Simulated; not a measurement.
Computed results, one entry a study. Some values are withheld and marked by numbers in brackets.

```cif
data_sic
_symmetry_space_group_name_H-M 'P6_3mc'
_symmetry_Int_Tables_number 186
_cell_length_a 3.0919
_cell_length_b 3.0919
_cell_length_c 5.0742
_cell_angle_alpha 90.000
_cell_angle_beta 90.000
_cell_angle_gamma 120.000
_cell_volume 42.01
loop_
_atom_site_label
_atom_site_type_symbol
_atom_site_symmetry_multiplicity
_atom_site_Wyckoff_symbol
_atom_site_fract_x
_atom_site_fract_y
_atom_site_fract_z
_atom_site_occupancy
Si1 Si 2 b 0.33333 0.66667 0.00458 1
C1 C 2 b 0.33333 0.66667 0.38042 1
_calc_subject 'SiC (Moissanite, P6_3mc): from the cell to its phonons'
_calc_method 'DFT PBE, scalar-relativistic, plane waves, PAW'
_calc_program 'unnamed code'
_calc_settings_of_one_run 'cutoff 420 eV, 9×9×6 k-mesh, fixed occupations'
_calc_cost '4 runs, 40 s in all on 4 threads of AMD EPYC 7R43, shared host (the runs of this entry)'
_calc_notes 'These are harmonic frequencies at zero temperature: anharmonic shifts, linewidths and thermal expansion are left out.'
_calc_space_group_after_relaxation_within_0p01_a 'P6_3mc'
_calc_volume_per_atom '10.5 Å³'
_calc_gap_on_the_k_mesh '2.31 eV'
_calc_highest_optical_mode_at_the_zone_centre_no_lo_to_term '[2]'
_calc_top_of_the_zone_centre_spectrum_with_the_field '[1]'
_calc_lowest_optical_zone_centre_mode '257 cm⁻¹'
_calc_mean_high_frequency_dielectric_constant '7.08'
_calc_mean_static_dielectric_constant '10.6'
_calc_largest_born_charge_third_of_the_trace '2.73 e'
_calc_imaginary_modes_at_gamma_the_only_wavevector_solved 'none'
```

**Question.** What are the withheld values?

[1] top of the zone-centre spectrum with the field (SiC (Moissanite, P6_3mc)): 943 cm⁻¹. With the macroscopic field of the longitudinal modes the top of the zone-centre spectrum lies at 943 cm⁻¹, against 815 cm⁻¹ without it.
[2] highest optical mode at the zone centre (no LO-TO term) (SiC (Moissanite, P6_3mc)): 815 cm⁻¹. Without the field, the optical modes at Γ span 257 to 815 cm⁻¹.

[Logs are printed without paths, hosts, clocks, repeated set-up lines and the standing remarks that a program may print on its own settings, such as how far it seeks lower states.]

[Hosts, paths, dates, database ids (printed as entryN), source tags and the programs' standing remarks are cut or masked in the printed files.]
